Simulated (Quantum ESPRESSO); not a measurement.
## Monolayer T-PtS2, strain +4 %: surface electronic structure

Aim: the bands that angle-resolved photoemission would see on monolayer T-PtS2, strain +4 %, and the vacuum level. Spin–orbit coupling is left out of the bands unless a step names it.

Method: DFT, PBEsol, plane waves, ultrasoft GBRV pseudopotentials, scalar-relativistic, in Quantum ESPRESSO 7.5.

### 1. The structure

The cell holds 3 atoms: 2 S and 1 Pt. Cell: a = 3.685 Å, b = 3.685 Å, c = 17.288 Å, α = 90.0°, β = 90.0°, γ = 120.0°. It derives from PtS2. How the cell was made: sheets cut from a layered crystal; 1 sheet; biaxial strain (%): 4. Regions: L1, 1 atom (1 S); L2, 1 atom (1 Pt); L3, 1 atom (1 S). Vacuum lies along c.

### 2. Relaxing the atoms

The cut or typed positions aren't at rest, and spectra shift with geometry, so the relaxation comes first. A dispersion term is on.

relax.in

```
&control
  calculation = 'relax'
  prefix = 'pes'
  outdir = './tmp'
  pseudo_dir = './pp'
  tprnfor = .true.
  nstep = 45
  forc_conv_thr = 0.00117
/
&system
  ibrav = 0
  nat = 3
  ntyp = 2
  ecutwfc = 40.0
  ecutrho = 200.0
  occupations = 'smearing'
  nbnd = 22
  smearing = 'fd'
  degauss = 0.00147
  vdw_corr = 'dft-d3'
  dftd3_version = 4
/
&electrons
  conv_thr = 1.8e-08
  mixing_beta = 0.3
  electron_maxstep = 120
  mixing_mode = 'local-TF'
/
&ions
/
ATOMIC_SPECIES
S 32.0600 s_pbesol_v1.4.uspp.F.UPF
Pt 195.0840 pt_pbesol_v1.4.uspp.F.UPF
CELL_PARAMETERS angstrom
 3.684928000 0.000000000 0.000000000
 -1.842464000 3.191241259 0.000000000
 0.000000000 0.000000000 17.287615200
ATOMIC_POSITIONS crystal
S 0.333333333 0.666666667 0.566163412
Pt 0.000000000 0.000000000 0.500000000
S 0.666666667 0.333333333 0.433836588
K_POINTS automatic
6 6 1 0 0 0
```

Launch:

```
OMP_NUM_THREADS=1 mpirun -n 4 pw.x -nk 4 -in relax.in > relax.out
```

The program printed:

```text
Program PWSCF v.7.5 starts

     This program is part of the open-source Quantum ESPRESSO suite
     for quantum simulation of materials; please cite
         "P. Giannozzi et al., J. Phys.:Condens. Matter 21 395502 (2009);
         "P. Giannozzi et al., J. Phys.:Condens. Matter 29 465901 (2017);
         "P. Giannozzi et al., J. Chem. Phys. 152 154105 (2020);
          URL
     in publications or presentations arising from this work. More details at

     Parallel version (MPI & OpenMP), running on       4 processor cores
     Number of MPI processes:                 4
     Threads/MPI process:                     1

     MPI processes distributed on     1 nodes
     98206 MiB available memory on the printing compute node when the environment starts

     Current dimensions of program PWSCF are:
     Max number of different atomic species (ntypx) = 10
     Max number of k-points (npk) =  40000
     Max angular momentum in pseudopotentials (lmaxx) =  4
     Message from routine setup:
     using ibrav=0 with symmetry is DISCOURAGED, use correct ibrav instead

     K-points division:     npool     =       4
     Subspace diagonalization in iterative solution of the eigenvalue problem:
     a serial algorithm will be used

     G-vector sticks info
     --------------------
     sticks:   dense  smooth     PW     G-vecs:    dense   smooth      PW
     Sum         673     535    163                65655    46709    7759

     Using Slab Decomposition

     bravais-lattice index     =            0
     lattice parameter (alat)  =       6.9635  a.u.
     unit-cell volume          =    1371.8933 (a.u.)^3
     number of atoms/cell      =            3
     number of atomic types    =            2
     number of electrons       =        28.00
     number of Kohn-Sham states=           22
     kinetic-energy cutoff     =      40.0000  Ry
     charge density cutoff     =     200.0000  Ry
     scf convergence threshold =      1.8E-08
     mixing beta               =       0.3000
     number of iterations used =            8  local-TF  mixing
     energy convergence thresh.=      1.0E-04
     force convergence thresh. =      1.2E-03
     Exchange-correlation= SLA  PW   PSX  PSC
                           (   1   4  10   8   0   0   0)
     nstep                     =           45

     celldm(1)=   6.963505  celldm(2)=   0.000000  celldm(3)=   0.000000
     celldm(4)=   0.000000  celldm(5)=   0.000000  celldm(6)=   0.000000

     crystal axes: (cart. coord. in units of alat)
               a(1) = (   1.000000   0.000000   0.000000 )
               a(2) = (  -0.500000   0.866025   0.000000 )
               a(3) = (   0.000000   0.000000   4.691439 )

     reciprocal axes: (cart. coord. in units 2 pi/alat)
               b(1) = (  1.000000  0.577350 -0.000000 )
               b(2) = (  0.000000  1.154701  0.000000 )
               b(3) = (  0.000000 -0.000000  0.213154 )

     PseudoPot. # 1 for S  read from file:
     ./pp/s_pbesol_v1.4.uspp.F.UPF
     Pseudo is Ultrasoft + core correction, Zval =  6.0
     Generated by new atomic code, or converted to UPF format
     Using radial grid of  907 points,  6 beta functions with:
                l(1) =   0
                l(2) =   0
                l(3) =   1
                l(4) =   1
                l(5) =   2
                l(6) =   2
     Q(r) pseudized with  8 coefficients,  rinner =    1.300   1.300   1.300
                                                       1.300   1.300

     PseudoPot. # 2 for Pt read from file:
     ./pp/pt_pbesol_v1.4.uspp.F.UPF
     Pseudo is Ultrasoft + core correction, Zval = 16.0
     Generated by new atomic code, or converted to UPF format
     Using radial grid of  985 points,  6 beta functions with:
                l(1) =   0
                l(2) =   0
                l(3) =   1
                l(4) =   1
                l(5) =   2
                l(6) =   2
     Q(r) pseudized with  8 coefficients,  rinner =    1.300   1.300   1.300
                                                       1.300   1.300

     atomic species   valence    mass     pseudopotential
     S                 6.00    32.06000     S ( 1.00)
     Pt               16.00   195.08400     Pt( 1.00)

     12 Sym. Ops., with inversion, found

   Cartesian axes

     site n.     atom                  positions (alat units)
         1        S      tau(   1) = (  -0.0000000   0.5773503   2.6561212  )
         2        Pt     tau(   2) = (   0.0000000   0.0000000   2.3457195  )
         3        S      tau(   3) = (   0.5000000   0.2886751   2.0353179  )

     --------------------------------------------
     DFT-D3 Dispersion Correction (3-body terms):
     --------------------------------------------
       Reference C6 values for interpolation:

         atom   Coordination number   C6
         S          0.000           268.01
         S          0.995           261.99
         S          1.990           251.62
         Pt         0.000           782.29
         Pt         1.919           692.72
         Pt         6.667           673.75

       Values used:

         atom   Coordination number  R0_AB[au]  C6      C8
         S          3.288            3.128    251.62  12327.25
         Pt         5.992            3.168    673.75  70061.90
         S          3.288            3.128    251.62  12327.25

         Molecular C6 ( Ry / a.u.^6 ) =      3322.79

     number of k points=     7  Fermi-Dirac smearing, width (Ry)=  0.0015
                       cart. coord. in units 2pi/alat
        k(    1) = (   0.0000000   0.0000000   0.0000000), wk =   0.0555556
        k(    2) = (   0.0000000   0.1924501   0.0000000), wk =   0.3333333
        k(    3) = (   0.0000000   0.3849002   0.0000000), wk =   0.3333333
        k(    4) = (   0.0000000  -0.5773503   0.0000000), wk =   0.1666667
        k(    5) = (   0.1666667   0.2886751   0.0000000), wk =   0.3333333
        k(    6) = (   0.1666667   0.4811252   0.0000000), wk =   0.6666667
        k(    7) = (   0.3333333   0.5773503   0.0000000), wk =   0.1111111

     Dense  grid:    65655 G-vectors     FFT dimensions: (  32,  32, 150)

     Smooth grid:    46709 G-vectors     FFT dimensions: (  30,  30, 135)

     Estimated max dynamical RAM per process >     100.80 MB

     Estimated total dynamical RAM >     355.12 MB

     Initial potential from superposition of free atoms

     starting charge      27.4999, renormalised to      28.0000

     negative rho (up, down):  1.822E-01 0.000E+00
     Starting wfcs are   20 randomized atomic wfcs +    2 random wfcs

     total cpu time spent up to now is        0.7 secs

[...]
Forces acting on atoms (cartesian axes, Ry/au):

     atom    1 type  1   force =    -0.00000000   -0.00000000   -0.00392788
     atom    2 type  2   force =     0.00000000    0.00000000    0.00000000
     atom    3 type  1   force =     0.00000000    0.00000000    0.00392788

     Total force =     0.005555     Total SCF correction =     0.000002
     Energy error            =      8.5E-05 Ry
     Gradient error          =      3.9E-03 Ry/Bohr

     number of scf cycles    =   3
     number of bfgs steps    =   2

     energy             old  =    -258.6935490442 Ry
     energy             new  =    -258.6936337001 Ry

     CASE: energy            _new < energy            _old

     new trust radius        =       0.0128427116 bohr
     new conv_thr            =       0.0000000002 Ry

ATOMIC_POSITIONS (crystal)
S                0.3333333330        0.6666666670        0.5652699623
Pt              -0.0000000000       -0.0000000000        0.5000000000
S                0.6666666670        0.3333333330        0.4347300377

     XML data file
     NEW-OLD atomic charge density approx. for the potential

[...]
per-process dynamical memory:    57.2 Mb

     Self-consistent Calculation

[...]
Threshold (ethr) on eigenvalues was too large:
     Diagonalizing with lowered threshold

[...]
total energy              =    -258.69369607 Ry
[...]
iteration #  2     ecut=    40.00 Ry     beta= 0.30
     Davidson diagonalization with overlap
     ethr =  2.38E-08,  avg # of iterations =  1.0

[...]
total cpu time spent up to now is       30.7 secs

     total energy              =    -258.69369499 Ry
     estimated scf accuracy    <       0.00000354 Ry

     iteration #  3     ecut=    40.00 Ry     beta= 0.30
     Davidson diagonalization with overlap
     ethr =  1.26E-08,  avg # of iterations =  2.0

     negative rho (up, down):  1.722E-01 0.000E+00

     total cpu time spent up to now is       31.6 secs

     total energy              =    -258.69369532 Ry
     estimated scf accuracy    <       0.00000022 Ry

     iteration #  4     ecut=    40.00 Ry     beta= 0.30
     Davidson diagonalization with overlap
     ethr =  8.01E-10,  avg # of iterations =  2.3

     negative rho (up, down):  1.722E-01 0.000E+00

     total cpu time spent up to now is       32.5 secs

     total energy              =    -258.69369536 Ry
     estimated scf accuracy    <       0.00000003 Ry

     iteration #  5     ecut=    40.00 Ry     beta= 0.30
     Davidson diagonalization with overlap
     ethr =  1.03E-10,  avg # of iterations =  3.6

     negative rho (up, down):  1.722E-01 0.000E+00

     total cpu time spent up to now is       33.4 secs

     total energy              =    -258.69369536 Ry
     estimated scf accuracy    <       0.00000001 Ry

     iteration #  6     ecut=    40.00 Ry     beta= 0.30
     Davidson diagonalization with overlap
     ethr =  5.08E-11,  avg # of iterations =  1.1

     negative rho (up, down):  1.722E-01 0.000E+00

     total cpu time spent up to now is       34.3 secs

     total energy              =    -258.69369536 Ry
     estimated scf accuracy    <          4.6E-09 Ry

     iteration #  7     ecut=    40.00 Ry     beta= 0.30
     Davidson diagonalization with overlap
     ethr =  1.64E-11,  avg # of iterations =  1.6

     negative rho (up, down):  1.722E-01 0.000E+00

     total cpu time spent up to now is       35.2 secs

     total energy              =    -258.69369537 Ry
     estimated scf accuracy    <          2.7E-09 Ry

     iteration #  8     ecut=    40.00 Ry     beta= 0.30
     Davidson diagonalization with overlap
     ethr =  9.72E-12,  avg # of iterations =  2.0

     negative rho (up, down):  1.722E-01 0.000E+00

     total cpu time spent up to now is       36.1 secs

     total energy              =    -258.69369537 Ry
     estimated scf accuracy    <          2.9E-10 Ry

     iteration #  9     ecut=    40.00 Ry     beta= 0.30
     Davidson diagonalization with overlap
     ethr =  1.03E-12,  avg # of iterations =  3.7

     negative rho (up, down):  1.722E-01 0.000E+00

     total cpu time spent up to now is       36.8 secs

     End of self-consistent calculation

          k = 0.0000 0.0000 0.0000 (  5783 PWs)   bands (ev):

[...]
3.2721   3.6538   4.1264   4.1613   5.4823   6.0047

          k = 0.0000 0.1925 0.0000 (  5786 PWs)   bands (ev):

[...]
3.9490   4.3030   4.3804   4.7395   5.4673   6.2232

          k = 0.0000 0.3849 0.0000 (  5868 PWs)   bands (ev):

[...]
3.5417   5.1560   5.3719   5.7136   6.3684   7.1405

          k = 0.0000-0.5774 0.0000 (  5864 PWs)   bands (ev):

   -54.9075 -54.8974 -54.6480 -14.3770 -14.1605  -8.3163  -6.9805  -5.8152
    -5.6830  -4.4496  -4.3896  -4.3332  -3.6063  -3.1166   0.4873   0.9616
     3.5248   4.7375   6.4986   6.9069   7.3829   7.4146

          k = 0.1667 0.2887 0.0000 (  5887 PWs)   bands (ev):

   -54.9018 -54.8967 -54.6487 -15.1920 -13.8467  -7.3220  -7.3003  -6.6296
    -5.6689  -5.6411  -4.1759  -2.8877  -2.6305  -1.8574  -0.1343   0.1481
     4.5317   4.8794   4.8892   5.7825   5.8521   6.8389

          k = 0.1667 0.4811 0.0000 (  5883 PWs)   bands (ev):

   -54.9058 -54.8991 -54.6480 -14.4595 -14.0795  -7.8698  -7.0780  -6.4159
    -5.4843  -5.4726  -4.3661  -3.9045  -3.2478  -2.4722   0.1726   0.3905
     4.1702   5.7172   6.2744   6.6439   7.1506   7.5498

          k = 0.3333 0.5774 0.0000 (  5841 PWs)   bands (ev):

   -54.9035 -54.9035 -54.6478 -14.1600 -14.1600  -7.5758  -7.1111  -7.1111
    -5.4041  -5.4041  -4.5329  -4.0095  -2.8455  -2.8455   0.0976   0.0976
     4.8676   6.9093   7.0539   7.0664   7.0664   7.7854

     the Fermi energy is    -0.8871 ev

!    total energy              =    -258.69369537 Ry
     estimated scf accuracy    <          9.2E-11 Ry
     smearing contrib. (-TS)   =       0.00000000 Ry
     internal energy E=F+TS    =    -258.69369537 Ry

     The total energy is F=E-TS. E is the sum of the following terms:
     one-electron contribution =    -917.25323251 Ry
     hartree contribution      =     461.44713398 Ry
     xc contribution           =     -73.22689981 Ry
     ewald contribution        =     270.38064541 Ry
     DFT-D3 Dispersion         =      -0.04134245 Ry

     convergence has been achieved in   9 iterations

     negative rho (up, down):  1.722E-01 0.000E+00

     Forces acting on atoms (cartesian axes, Ry/au):

     atom    1 type  1   force =    -0.00000000    0.00000000   -0.00086623
     atom    2 type  2   force =     0.00000000   -0.00000000    0.00000000
     atom    3 type  1   force =     0.00000000   -0.00000000    0.00086623

     Total force =     0.001225     Total SCF correction =     0.000005
     Energy error            =      6.2E-05 Ry
     Gradient error          =      8.7E-04 Ry/Bohr

     bfgs converged in   4 scf cycles and   3 bfgs steps
     (criteria: energy <  1.0E-04 Ry, force <  1.2E-03 Ry/Bohr)

     End of BFGS Geometry Optimization

     Final energy             =    -258.6936953750 Ry

     File ./tmp/pes.bfgs deleted, as requested
Begin final coordinates

ATOMIC_POSITIONS (crystal)
S                0.3333333330        0.6666666670        0.5652699623
Pt              -0.0000000000       -0.0000000000        0.5000000000
S                0.6666666670        0.3333333330        0.4347300377
End final coordinates

     XML data file, charge density, pseudopotentials, collected wavefunctions

     Called by init_run:

     Called by electrons:

     Called by c_bands:

     Called by *egterg:

     Called by h_psi:
                                        0.00s GPU  (     320 calls)

     General routines

     Parallel routines

=------------------------------------------------------------------------------=
   JOB DONE.
=------------------------------------------------------------------------------=
```

Run time: 38 s. Hardware: 4 MPI ranks of Arm Neoverse V2, shared host.

Relaxation path:

| step | energy less that of the first step (eV) | largest force (eV/Å) |
| --- | --- | --- |
| 1 | 0.0000 | 0.2001 |
| 2 | -0.0015 | 0.1523 |
| 3 | -0.0026 | 0.1010 |
| 4 | -0.0034 | 0.0223 |

The atoms that moved most (Å):

| atom | dx | dy | dz | length |
| --- | --- | --- | --- | --- |
| S1 | 0.000 | 0.000 | -0.015 | 0.015 |
| S3 | 0.000 | 0.000 | 0.015 | 0.015 |

Final coordinates:

```xyz
3
Lattice="3.6849 0.0000 0.0000 -1.8425 3.1912 0.0000 0.0000 0.0000 17.2876" Properties=species:S:1:pos:R:3
S     0.0000    2.1275    9.7722
Pt    0.0000    0.0000    8.6438
S     1.8425    1.0637    7.5154
```

This step gave:

* free energy: -3519.7070 eV
* Fermi energy: -0.8871 eV
* gap on the k-mesh: 1.723 eV

The relaxation ends 1.1 meV an atom lower, with a largest force of 0.022 eV/Å.

[end of part 1 of 3]

[Logs are printed without paths, hosts, clocks, repeated set-up lines and the standing remarks that a program may print on its own settings, such as how far it seeks lower states.]

[Hosts, paths, dates, database ids (printed as entryN), source tags and the programs' standing remarks are cut or masked in the printed files.]

[Maps of the electrostatic potential energy from the unnamed code leave out the sawtooth potential of an applied field or a dipole correction, so their vacuum need not be flat; work functions include it.]
